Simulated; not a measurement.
## NaMgF3, mode at q = (-0.5, -0.5, -0.5) of 122.8i cm⁻¹, pattern of space group no. 140: energy from the parent against largest atomic shift, fitted and tested on a withheld row

The database entry behind the starting cell lists a temperature of 1273 K, so it need not match the best structure at ambient conditions.

System: NaMgF3, mode at q = (-0.5, -0.5, -0.5) of 122.8i cm⁻¹, pattern of space group no. 140, 2 Na, 2 Mg and 6 F in the cell. Cell as run: a = 5.527, b = 5.527, c = 5.527 Å, angles 90.0, 60.0, 60.0°, 10 atoms. From the study “NaMgF3 (Neighborite, Pm-3m): a soft mode frozen in”.

Method: DFT PBEsol, scalar-relativistic, plane waves, PAW; PAW set soft_1. Settings shared by all rows: cutoff 420 eV. Of the 4 patterns followed to their end from this parent, this one ends 9.28 meV/atom above the lowest, Imma. Another end point lies within 1 meV/atom; how such a difference moves with mesh and cutoff was not tested. Each path keeps the symmetry of its pattern, so a lower phase may lie along a pattern not tried.

The table, with one value held back:

| largest atomic shift (Å) | energy from the parent (meV/atom) |
| --- | --- |
| 0 | 0.00 |
| 0.04 | -0.34 |
| 0.08 | -1.33 |
| 0.14 | -3.94 |
| 0.22 | ? |
| 0.32 | -16.38 |
| 0.45 | -22.91 |
| 0.6 | -15.29 |

Fit the rows given and predict the energy from the parent at largest atomic shift = 0.22 Å.

**Law.** Measured from the parent, where it is zero, the energy is expanded in even powers of the amplitude, as for a mode whose two signs are alike. In symbols, E = c2 u² + c4 u⁴ + c6 u⁶, with energy from the parent in meV/atom.

**Fit.** Least squares on 6 rows gives c2 = -209.723, c4 = 493.118 and c6 = -79.2671.

| largest atomic shift (Å) | computed | fit | computed − fit |
| --- | --- | --- | --- |
| 0.04 | -0.34 | -0.334 | -0.006 |
| 0.08 | -1.33 | -1.322 | -0.008 |
| 0.14 | -3.94 | -3.922 | -0.018 |
| 0.32 | -16.38 | -16.390 | 0.010 |
| 0.45 | -22.91 | -22.906 | -0.004 |
| 0.6 | -15.29 | -15.290 | 0.000 |

The quadratic term is negative, so the parent is unstable along this mode; the fit's minimum lies at u = 0.474 Å, 23.1 meV/atom down.

**Prediction.** At largest atomic shift = 0.22 Å the law predicts -9.004 meV/atom. The computed value is -9.02 meV/atom, 0.016 below the prediction (0.2 % of it). The row lies between fitted rows, so this is an interpolation. The miss is 1.6 times the rms residual of the fit, 0.010.

Wall times in the study that this comes from, which may hold more runs than are used here (PBEsol, NaMgF3, cutoff 420 eV), all on 4 threads of Intel Xeon Platinum 8488C (Sapphire Rapids), shared host:

| run | atoms | k-mesh | q-mesh | runs | wall time |
| --- | --- | --- | --- | --- | --- |
| SCF | 5 | 6×6×6 | – | 1 | 7.1 s |
| cell relaxation | 5 | 6×6×6 | – | 1 | 4.1 s |
| cell relaxation | 5 | 8×8×8 | – | 1 | 3 s |
| DFPT phonons and Raman tensors | 5 | 8×8×8 | – | 1 | 79 s |
| DFPT phonons | 5 | 8×8×8 | 4×4×4 | 3 | 5.6 to 6 min each |
| SCF | 5 | 8×8×8 | – | 2 | 0.68 to 0.7 s each |
| SCF | 10 | 6×6×6 | – | 8 | 1.6 to 3.8 s each |

[Hosts, paths, dates, database ids (printed as entryN), source tags and the programs' standing remarks are cut or masked in the printed files.]
